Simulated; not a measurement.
# V_Zn in ZnS (F-43m), charge +1, part 2 of 2

How does the lattice of ZnS (F-43m) respond to V_Zn at charge +1, and which states lie at the filling edge? The model is a cell of 54 host atoms with 1 Zn taken out.

Plane-wave PAW DFT, r2SCAN; relaxation and single points of a defect supercell at fixed charge in a uniform background.

So far: Starting point; Relaxation, r2SCAN.

**3. Levels and charges at this geometry**

Level of this step: plane-wave PAW DFT, r2SCAN; single point of a charged defect supercell on the structure relaxed with r2SCAN; PAW set soft_1.

The relaxed structure is kept and the sampling changed to a 2×2×2 shifted mesh. This run also reports how far each state near the gap is spread, and the spin density at the nuclei.

The sampling is now a 2×2×2 shifted mesh.

The input, qp1_M1.point/input.yaml:

```yaml
crystal:
  checkpoint: "../qp1_M1.relax.run"
  host: checkpoint
total_charge: 1
basis:
  ecutwfc: 500
  xc_grid: 2
hamiltonian:
  xc: r2scan
  pseudopotentials: { kind: paw, paw: { folder: soft_1 } }
kpoints:
  mp_grid: { grid: [2, 2, 2], shift: [0.5, 0.5, 0.5] }
magnetization:
  spin_polarized: true
  initial_magnetization: 1
  spin_locking: { lock_magnetization: hard }
scf:
  occupations: { method: fermi_dirac, width: 0.01 }
  max_iter: 100
output:
  forces: true
  eigenvalues: true
  charged_corrections:
    epsilon: 6.09
    static_epsilon: 9.21
    defect_position: [0.666667, 0.333333, 0.666667]
  eigenstates: { localisation: true }
  populations: true
  efg: {}
checkpoint:
  read: "../qp1_M1.relax.run"
  write: "../qp1_M1.point.run"
  compress: false
  write_wavefunctions: false
  write_every: 100000
```

Started as:

```
$ dft run input.yaml --threads 4 --pin off --max-ram 15073MiB --backend cpu --events-out ev --progress --plain --runs-dir out
```

Numbers of over 12 decimals in the logs are rounded to 6 here.

Output:

```text
[...]
crystal.checkpoint: the structure is that of <dir>, a `relax` run, at its step 19: its result, under r2scan at a charge of 1 e; 53 atoms read, 0 with a starting moment; crystal.structure_sha256 for this input is
[...]
Crystal: 53 atoms, lattice volume = 1057.178 Å³
Basis set: ecut = 500 eV, 26813 PW (Γ), exchange–correlation on 180×180×180 points (8 copies of the dense FFT grid, shifted against one another)
Bands: 290, of which v1, the nominal top of the filled ones, is band 237 counted from 1 (236 counted from 0)
Symmetry: 1 space group operations
[...]
k-points: 4 of 8 (time reversal used)
[...]
Stability of the state it starts from, as read at its close in the collinear treatment: not read, because the mixer in use, unlike msr1, does not test its closes by its own steps (another_mixer); its run was given moments
Starting moments: Σ|m| = 1 μB on 53 of 53 sites; this step starts from the density that it was given
[...]
SCF iter  16: F=-110978.091060 eV  HF=-110978.091060 eV  |F-HF|=3.35e-9  |Δ(HF+E_count)|=   1.46e-8  Δρ=3.96e-7 (↑3.93e-7 ↓3.96e-7)  dr2=6.86e-9  dr2_τ=3.16e-11  dr2_m=1.18e-10  M=1.000 μB ∫|m|=1.839 μB  ethr=4.27e-12  ⟨swp⟩=3.0  Hψ=6013  notcnv=0
SCF 1 converged in 16 iterations: F = -110978.091060 eV  dr2 = 6.86e-9
[...]
this state was not tested for a lower state beside it, because the mixer in use, unlike msr1, does not test its closes by its own steps (another_mixer; see scf.mixing.algorithm and scf.lower_state_search)
SCF converged after 16 iterations
Magnetization: 1.0000 μB (237.0000 up, 236.0000 down)
Absolute magnetization: 1.8563 μB (∫|ρ↑−ρ↓|, with the PAW one-centre terms)
[...]
Per-site moments (μB) at R_I (Å): [(-0.0023734, 0.960058), (0.037007, 0.962234), (-0.00266436, 0.961341), [... 50 left out ...]
Free energy (F): -110978.091060 eV
[...]
Internal energy: -110978.086335 eV  (E = F + TS)
E sigma→0 (E₀):  -110978.088698 eV
Entropy (-TS):   -0.004725 eV (-0.089 meV/atom)
Fermi energy:    5.108707 (↑ 5.108575, ↓ 5.134545) eV
[...]
--- Forces (eV/Å), atoms counted from 1 ---
  atom   1  Zn    -0.00868055     0.01740437     0.02320064
  atom   2  S      0.01216091     0.00330801    -0.01026876
  [... 2 atoms left out ...]
  atom   5  Zn     0.00986497     0.03027592     0.02833768
  [... 3 atoms left out ...]
  atom   9  Zn     0.00773269     0.02974540     0.02820234
  [... 12 atoms left out ...]
  atom  22  S     -0.03627298    -0.12531815    -0.11037511
  [... 1 atom left out ...]
  atom  24  S     -0.06033241    -0.06390164    -0.02630266
  [... 3 atoms left out ...]
  atom  28  S     -0.05985033    -0.03057572    -0.06657383
  atom  29  Zn     0.21814596     0.00623213     0.00045292
  [... 7 atoms left out ...]
  atom  37  Zn     0.02533002     0.03003996     0.04627899
  [... 2 atoms left out ...]
  atom  40  S     -0.00310599    -0.06155266    -0.06593887
  atom  41  Zn    -0.08476151     0.26868724    -0.01996663
  [... 3 atoms left out ...]
  atom  45  Zn    -0.08024294    -0.00991026     0.26235572
  [... 8 atoms left out ...]
  max |Σ_I F_I| component: 1.85e-4 eV/Å
--- PAW observables at the nuclei: V_zz in 10²¹ V/m², potentials from the cell's mean, atoms counted from 1 ---
  [... 8 lines on atoms farther from the defect left out ...]
  atom   5  Zn V_zz =    +1.843148   η = 0.7543   by run symmetry: allowed
            electrostatic potential = -3942.032697 V   contact ρ = 169878.943833 e/Å³   contact ρ_s (e/Å³): all electrons -0.196843, valence -0.191439
  [... 6 lines on atoms farther from the defect left out ...]
  atom   9  Zn V_zz =    +1.846673   η = 0.7395   by run symmetry: allowed
[...]
atom  22  S  V_zz =    +0.325418   η = 0.0878   by run symmetry: allowed
[...]
atom  24  S  V_zz =    +2.037905   η = 0.3239   by run symmetry: allowed
[...]
atom  28  S  V_zz =    +2.056687   η = 0.3210   by run symmetry: allowed
[...]
atom  29  Zn V_zz =    -1.819484   η = 0.1504   by run symmetry: allowed
[...]
atom  37  Zn V_zz =    +1.717556   η = 0.8561   by run symmetry: allowed
[...]
atom  40  S  V_zz =    +1.866364   η = 0.3647   by run symmetry: allowed
[...]
atom  41  Zn V_zz =    -2.275540   η = 0.2113   by run symmetry: allowed
[...]
atom  45  Zn V_zz =    -2.223841   η = 0.2263   by run symmetry: allowed
[...]
--- Charged-cell corrections in eV (Makov–Payne, q = +1.000 e, ε = 6.090 of the electrons, 9.210 with the ions) ---
[...]
E_corr1          = +0.335193  (monopole, q²α_M/2εL)
  F Makov-Payne    = n/a  (the rows are of the electrons' constant alone; dft place-levels tells what screens the charge)
[...]
--- Band table (eV; the first three rows and the last of 8) ---
[...]
[... further k-points left out ...]
--- Löwdin populations: 53 sites ---
  site symbol       q [e]    m [muB]
     0     Zn     10.6706    -0.0004
     1      S      7.0529     0.0557
  [... 2 atoms left out ...]
     4     Zn     10.6659    -0.0001
  [... 3 atoms left out ...]
     8     Zn     10.6657    -0.0001
  [... 12 atoms left out ...]
    21      S      6.9177     0.2222
  [... 1 atom left out ...]
    23      S      6.9148     0.2617
  [... 3 atoms left out ...]
    27      S      6.9145     0.2631
    28     Zn     10.6729     0.0004
  [... 7 atoms left out ...]
    36     Zn     10.6660    -0.0000
  [... 2 atoms left out ...]
    39      S      6.9182     0.2480
    40     Zn     10.6728     0.0005
  [... 3 atoms left out ...]
    44     Zn     10.6729     0.0005
  [... 8 atoms left out ...]
  spilling = 0.010356 (of n_electrons = 473.000000)
```

Wall time 7.4 min (4 threads of Arm Neoverse V2, shared host); peak memory 7.9 GiB; 29 min of CPU time.

Under r2SCAN at a 2×2×2 shifted mesh the largest force component on this structure is 0.27 eV/Å, so it isn't at rest in these settings.

From eigenstates.tsv, first k-point; energies on the run's zero. The participation number counts the atoms that a state is spread over, of 53; bands count from 0.

| spin | band | energy (eV) | occupation | participation | largest share on | share |
| --- | --- | --- | --- | --- | --- | --- |
| down | 230 | 4.698 | 1.00 | 34.0 | S47 | 0.06 |
| down | 231 | 4.769 | 1.00 | 33.0 | S53 | 0.06 |
| down | 232 | 4.779 | 1.00 | 32.7 | S12 | 0.07 |
| down | 233 | 5.029 | 1.00 | 7.1 | S22 | 0.34 |
| down | 234 | 5.052 | 1.00 | 24.8 | S28 | 0.10 |
| down | 235 | 5.056 | 1.00 | 25.8 | S40 | 0.12 |
| down | 236 | 5.419 | 0.00 | 11.4 | S40 | 0.24 |
| down | 237 | 5.421 | 0.00 | 10.8 | S28 | 0.21 |
| down | 238 | 8.560 | 0.00 | 51.1 | Zn39 | 0.03 |
| down | 239 | 9.280 | 0.00 | 46.6 | Zn39 | 0.03 |
| down | 240 | 9.458 | 0.00 | 39.8 | Zn21 | 0.07 |
| up | 230 | 4.640 | 1.00 | 35.0 | S6 | 0.04 |
| up | 231 | 4.717 | 1.00 | 27.7 | S28 | 0.08 |
| up | 232 | 4.725 | 1.00 | 26.7 | S40 | 0.11 |
| up | 233 | 4.780 | 1.00 | 33.4 | S22 | 0.10 |
| up | 234 | 4.885 | 1.00 | 25.4 | S28 | 0.11 |
| up | 235 | 4.897 | 1.00 | 25.9 | S40 | 0.13 |
| up | 236 | 5.262 | 0.00 | 38.9 | S28 | 0.05 |
| up | 237 | 5.271 | 0.00 | 38.7 | S40 | 0.06 |
| up | 238 | 8.540 | 0.00 | 51.2 | Zn39 | 0.03 |
| up | 239 | 9.263 | 0.00 | 46.4 | Zn39 | 0.03 |
| up | 240 | 9.437 | 0.00 | 39.6 | Zn21 | 0.07 |

Valence electrons by atom (Löwdin), nearest atoms first, with the excess over far atoms of the same element, which can also hold differences between inequivalent host sites (the log counts sites from 0):

| atom | distance from the centre (Å) | electrons | excess |
| --- | --- | --- | --- |
| S22 | 2.17 | 6.918 | -0.162 |
| S40 | 2.38 | 6.918 | -0.162 |
| S24 | 2.38 | 6.915 | -0.165 |
| S28 | 2.38 | 6.914 | -0.166 |
| Zn41 | 3.72 | 10.673 | 0.003 |
| Zn45 | 3.73 | 10.673 | 0.003 |
| Zn29 | 3.74 | 10.673 | 0.003 |
| Zn5 | 3.78 | 10.666 | -0.004 |

The largest moments in the atoms' spheres: S28 0.16, S24 0.16, S40 0.15, S22 0.14, S32 0.04, S16 0.04 μB.

Contact couplings A = (2/3) μ0 ge μB gN μN ρs / (2S h), for each element's most abundant magnetic isotope:

| atom | isotope | distance from the centre (Å) | contact spin density (e/Å³) | A (MHz) |
| --- | --- | --- | --- | --- |
| S22 | 33S | 2.17 | 0.600 | 30.5 |
| S28 | 33S | 2.38 | 0.528 | 26.9 |
| S24 | 33S | 2.38 | 0.526 | 26.8 |
| S40 | 33S | 2.38 | 0.503 | 25.6 |
| Zn50 | 67Zn | 3.78 | -0.211 | -8.8 |
| Zn37 | 67Zn | 3.78 | -0.211 | -8.7 |
| Zn35 | 67Zn | 3.78 | -0.206 | -8.5 |
| Zn25 | 67Zn | 3.78 | -0.204 | -8.5 |
| Zn5 | 67Zn | 3.78 | -0.197 | -8.2 |
| Zn9 | 67Zn | 3.78 | -0.196 | -8.2 |

From the caveats of place-levels on the r2SCAN run of this state at a 2×2×2 shifted mesh, each cut to its opening words:

- charge +1 (1 μB): a band-filling correction moves a carrier to the host's band edge, which changes its energy by -0.165 eV
- charge +1 (1 μB): its alignment with the host at atomic sites is doubtful: the mean over the far sites moves by -0.1426 eV from their farther parts to their nearer, more than [...]
- charge +1 (1 μB): the host's ions (past the first shell or, of a walk that freed a part, those that it held) aren't shown at rest: they stand up to 0.112 Å off their sites, 1.72 [...]
- charge +1 (1 μB): flagged: stability check not made

**4. Summary of results**

```json
{
 "charge": "+1",
 "total moment": "1.00 μB, locked in the input",
 "energy gained in the first finished relaxation of this state as set up": "0.64 eV, from the randomly displaced start",
 "largest displacement from the ideal sites": "0.16 Å",
 "atoms nearest to the centre": "S 2.17, S 2.38, S 2.38, S 2.38, Zn 3.72, Zn 3.73, Zn 3.74, Zn 3.78, Zn 3.78, Zn 3.78, Zn 3.78, Zn 3.78, Zn 3.78 Å",
 "states at the filling edge": "filled in part",
 "largest moment in an atom's sphere": "0.16 μB on S28; 2 others come within a tenth of that"
}
```

What this shows: At charge +1 the cell relaxes by 0.64 eV from its start (a figure that depends in part on that start) in its first finished relaxation; after the last one (r2SCAN) atoms stand up to 0.16 Å from the ideal sites. place-levels (r2SCAN) holds charge +1 at 1 μB (lowest) and 3 μB (0.08 eV over the lowest), and puts (+1/0) at 0.00 eV (with band filling) above the valence top, with a gap of 2.70 eV. The energy fell by 0.641 eV from the randomly displaced start; against the sites as typed, S22 ends farthest off, by 0.16 Å, once the mean shift is taken out. Against a neutral run at the same places, place-levels reads the difference in charge as narrow (1.38 Å where it is widest against the cell, wide from 1.62 Å); the carrier so read can be that of either run. Under r2SCAN at a 2×2×2 shifted mesh, some levels at the filling edge are filled in part, under a smearing of 0.01 eV. Under r2SCAN at a 2×2×2 shifted mesh, the place-levels run that reads this state adds a band-filling term of -0.16 eV, which it does where it finds carriers beyond a band edge of the host. What this leaves open: r2SCAN makes the gap too small and tends to spread out bound carriers; force components of up to 0.27 eV/Å remain in a run at the final settings.

[Logs are printed without paths, hosts, clocks, repeated set-up lines and the standing remarks that a program may print on its own settings, such as how far it seeks lower states.]

[Hosts, paths, dates, database ids (printed as entryN), source tags and the programs' standing remarks are cut or masked in the printed files.]

[A defect's name tells the site on which it was built; relaxed atoms can leave that site.]

[For some hosts the program warned that the k-mesh of the response run may be too coarse for force constants and the static dielectric constant; such warnings are not shown here.]
